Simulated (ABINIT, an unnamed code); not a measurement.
# P (Cmce): zone-centre phonons, part 3 of 3

Aim: the zone-centre modes of P (Cmce).

ABINIT 10.8.3; DFT LDA, scalar-relativistic, plane waves, PseudoDojo norm-conserving pseudopotentials.

So far. Step 4 (Linear response at Γ): The acoustic modes at Γ come out as far as 2.4 cm⁻¹ from zero, where they should vanish, a small numerical error. Step 5 (Modes with the sum rule): The rule moves no optical mode by more than 0.1 cm⁻¹. The relaxed cell has a, b, c = 3.313, 10.147, 4.069 Å (conventional setting).

## (6) Sum rules set otherwise (asr 0)

Without the rule the raw error of the acoustic modes shows.

anaddb.abi

```
ddb_filepath "gamma_DDB"
output_file "anaddb.abo"
outdata_prefix "anaddb"
asr 0
chneut 0
enunit 2
eivec 1
nph1l 1
qph1l 0.0 0.0 0.0 1.0
```

mrgddb.in

```
gamma_DDB
merged
2
dfpt_gammao_DDB
gso_DDB
```

Started as:

```sh
> mrgddb < mrgddb.in > mrgddb.log
> OMP_NUM_THREADS=1 anaddb anaddb.abi > anaddb.log
```

anaddb.abo, the main output file:

```text
[banners, grids, parts of the stress and lines that vanish by symmetry left out]
-outvars_anaddb: echo values of input variables ----------------------

 Miscellaneous information :
      enunit         2
       eivec         1
      chneut         0
 First list of wavevector (reduced coord.) :
       nph1l         1
       qph1l
                     0.00000000E+00  0.00000000E+00  0.00000000E+00    1.000E+00

================================================================================

 read the DDB information and perform some checks

  ==== Info on the Cryst% object ====
 Real(R)+Recip(G) space primitive vectors, cartesian coordinates (Bohr,Bohr^-1):
 R(1)=  3.1305171 -9.5877973  0.0000000  G(1)=  0.1597180 -0.0521496  0.0000000
 R(2)=  3.1305171  9.5877973  0.0000000  G(2)=  0.1597180  0.0521496  0.0000000
 R(3)=  0.0000000  0.0000000  7.6887212  G(3)=  0.0000000  0.0000000  0.1300606
 Unit cell volume ucvol=  4.6155030E+02 bohr^3
 Angles (23,13,12)=  9.00000000E+01  9.00000000E+01  1.43835185E+02 degrees
 Time-reversal symmetry is present
 Reduced atomic positions [iatom, xred, symbol]:
    1)    0.8930029  0.1069971  0.0683445   P
    2)    0.6069971  0.3930029  0.5683445   P
    3)    0.1069971  0.8930029  0.9316555   P
    4)    0.3930029  0.6069971  0.4316555   P

 DDB file with 3 blocks has been read.

================================================================================

 Treat the first list of vectors

  Phonon wavevector (reduced coordinates) :  0.00000  0.00000  0.00000
 Phonon energies in Hartree :
  -1.098053E-05  9.083353E-06  1.075120E-05  3.949778E-04  7.991868E-04
   9.649121E-04  1.625336E-03  1.758330E-03  1.856184E-03  1.863619E-03
   1.952470E-03  2.059321E-03
 Phonon energies in meV     :
- -2.987956E-01  2.471706E-01  2.925550E-01  1.074789E+01  2.174698E+01
-  2.625660E+01  4.422765E+01  4.784659E+01  5.050933E+01  5.071165E+01
-  5.312941E+01  5.603698E+01
 Phonon frequencies in cm-1    :
- -2.409949E+00  1.993566E+00  2.359615E+00  8.668760E+01  1.754012E+02
-  2.117737E+02  3.567200E+02  3.859088E+02  4.073852E+02  4.090171E+02
-  4.285176E+02  4.519687E+02
 Phonon frequencies in Thz     :
- -7.224845E-02  5.976559E-02  7.073948E-02  2.598829E+00  5.258397E+00
-  6.348817E+00  1.069420E+01  1.156925E+01  1.221310E+01  1.226202E+01
-  1.284663E+01  1.354968E+01
 Phonon energies in Kelvin  :
- -3.467379E+00  2.868296E+00  3.394959E+00  1.247241E+02  2.523632E+02
-  3.046952E+02  5.132405E+02  5.552366E+02  5.861365E+02  5.884843E+02
-  6.165412E+02  6.502821E+02

 Eigendisplacements
 (will be given, for each mode : in cartesian coordinates
   for each atom the real part of the displacement vector,
   then the imaginary part of the displacement vector - absolute values smaller than 1.0d-7 are set to zero)
  Mode number    1   Energy   -1.098053E-05
 Attention : low frequency mode.
   (Could be unstable or acoustic mode)
;  1  0.00000000E+00  2.10422887E-03  0.00000000E+00
;     0.00000000E+00  0.00000000E+00  0.00000000E+00
;  2  0.00000000E+00  2.10422887E-03  0.00000000E+00
;     0.00000000E+00  0.00000000E+00  0.00000000E+00
;  3  0.00000000E+00  2.10422887E-03  0.00000000E+00
;     0.00000000E+00  0.00000000E+00  0.00000000E+00
;  4  0.00000000E+00  2.10422887E-03  0.00000000E+00
;     0.00000000E+00  0.00000000E+00  0.00000000E+00
  Mode number    2   Energy    9.083353E-06
 Attention : low frequency mode.
   (Could be unstable or acoustic mode)
;  1  2.10422887E-03  0.00000000E+00  0.00000000E+00
;     0.00000000E+00  0.00000000E+00  0.00000000E+00
;  2  2.10422887E-03  0.00000000E+00  0.00000000E+00
;     0.00000000E+00  0.00000000E+00  0.00000000E+00
;  3  2.10422887E-03  0.00000000E+00  0.00000000E+00
;     0.00000000E+00  0.00000000E+00  0.00000000E+00
;  4  2.10422887E-03  0.00000000E+00  0.00000000E+00
;     0.00000000E+00  0.00000000E+00  0.00000000E+00
  Mode number    3   Energy    1.075120E-05
;  1  0.00000000E+00  5.42249033E-07  2.10422880E-03
;     0.00000000E+00  0.00000000E+00  0.00000000E+00
;  2  0.00000000E+00 -5.42249031E-07  2.10422880E-03
;     0.00000000E+00  0.00000000E+00  0.00000000E+00
;  3  0.00000000E+00  5.42249033E-07  2.10422880E-03
;     0.00000000E+00  0.00000000E+00  0.00000000E+00
;  4  0.00000000E+00 -5.42249031E-07  2.10422880E-03
;     0.00000000E+00  0.00000000E+00  0.00000000E+00
  Mode number    4   Energy    3.949778E-04
;  1  0.00000000E+00  2.10422880E-03 -5.42249032E-07
;     0.00000000E+00  0.00000000E+00  0.00000000E+00
;  2  0.00000000E+00 -2.10422880E-03 -5.42249032E-07
;     0.00000000E+00  0.00000000E+00  0.00000000E+00
[...]
Mode number    5   Energy    7.991868E-04
[...]
Mode number    6   Energy    9.649121E-04
[...]
Mode number    7   Energy    1.625336E-03
[...]
Mode number    8   Energy    1.758330E-03
[...]
Mode number    9   Energy    1.856184E-03
[...]
Mode number   10   Energy    1.863619E-03
[...]
Mode number   11   Energy    1.952470E-03
[...]
;  2  0.00000000E+00 -8.61575870E-04  1.91975680E-03
;     0.00000000E+00  0.00000000E+00  0.00000000E+00
;  3  0.00000000E+00 -8.61575870E-04 -1.91975680E-03
;     0.00000000E+00  0.00000000E+00  0.00000000E+00
;  4  0.00000000E+00  8.61575870E-04 -1.91975680E-03
;     0.00000000E+00  0.00000000E+00  0.00000000E+00
  Mode number   12   Energy    2.059321E-03
;  1  0.00000000E+00  0.00000000E+00 -2.10422887E-03
;     0.00000000E+00  0.00000000E+00  0.00000000E+00
;  2  0.00000000E+00  0.00000000E+00  2.10422887E-03
;     0.00000000E+00  0.00000000E+00  0.00000000E+00
;  3  0.00000000E+00  0.00000000E+00 -2.10422887E-03
;     0.00000000E+00  0.00000000E+00  0.00000000E+00
;  4  0.00000000E+00  0.00000000E+00  2.10422887E-03
;     0.00000000E+00  0.00000000E+00  0.00000000E+00

 Analysis of degeneracies and characters (maximum tolerance=1.00E-06 a.u.)
 For each vibration mode, or group of modes if degenerate,
 the characters are given for each symmetry operation (see the list in the log file).
 Symmetry characters of vibration mode #   1
  1.0 -1.0 -1.0  1.0 -1.0  1.0  1.0 -1.0
 Symmetry characters of vibration mode #   2
  1.0 -1.0  1.0 -1.0 -1.0  1.0 -1.0  1.0
 Symmetry characters of vibration mode #   3
  1.0 -1.0 -1.0  1.0  1.0 -1.0 -1.0  1.0
 Symmetry characters of vibration mode #   4
  1.0 -1.0 -1.0  1.0  1.0 -1.0 -1.0  1.0
 Symmetry characters of vibration mode #   5
  1.0  1.0 -1.0 -1.0  1.0  1.0 -1.0 -1.0
 Symmetry characters of vibration mode #   6
  1.0  1.0  1.0  1.0 -1.0 -1.0 -1.0 -1.0
 Symmetry characters of vibration mode #   7
  1.0  1.0  1.0  1.0  1.0  1.0  1.0  1.0
 Symmetry characters of vibration mode #   8
  1.0  1.0  1.0  1.0 -1.0 -1.0 -1.0 -1.0
 Symmetry characters of vibration mode #   9
  1.0 -1.0  1.0 -1.0  1.0 -1.0  1.0 -1.0
 Symmetry characters of vibration mode #  10
  1.0  1.0 -1.0 -1.0 -1.0 -1.0  1.0  1.0
 Symmetry characters of vibration mode #  11
  1.0  1.0  1.0  1.0  1.0  1.0  1.0  1.0
 Symmetry characters of vibration mode #  12
  1.0 -1.0 -1.0  1.0 -1.0  1.0  1.0 -1.0
-
```

Read from the output:

```
lowest optical zone-centre mode : 86.69 cm⁻¹
```

Zone-centre frequencies as printed; negative means imaginary. Modes:

| mode | frequency (cm⁻¹) |
| --- | --- |
| 1 | -2.41 |
| 2 | 1.99 |
| 3 | 2.36 |
| 4 | 86.69 |
| 5 | 175.4 |
| 6 | 211.8 |
| 7 | 356.7 |
| 8 | 385.9 |
| 9 | 407.4 |
| 10 | 409 |
| 11 | 428.5 |
| 12 | 452 |

## (7) Results

```json
{"space group after relaxation": "Cmce", "volume per atom": "17.1 Å³", "highest optical zone-centre mode (no LO-TO term)": "452.0 cm⁻¹", "lowest optical zone-centre mode": "86.7 cm⁻¹", "imaginary optical modes at the zone centre (no q mesh in this session)": "none"}
```

What this shows: At the LDA level the optical modes of P (Cmce) at the zone centre run from 87 to 452 cm⁻¹. These are harmonic frequencies at zero temperature: anharmonic shifts and linewidths and thermal expansion are left out. In a metal the frequencies hang on the k mesh and the smearing, most of all near Kohn anomalies.

[Host names and launcher messages were left out of these logs when they were recorded.]

[Logs are printed without paths, hosts, clocks, repeated set-up lines and the standing remarks that a program may print on its own settings, such as how far it seeks lower states.]

[Hosts, paths, dates, database ids (printed as entryN), source tags and the programs' standing remarks are cut or masked in the printed files.]
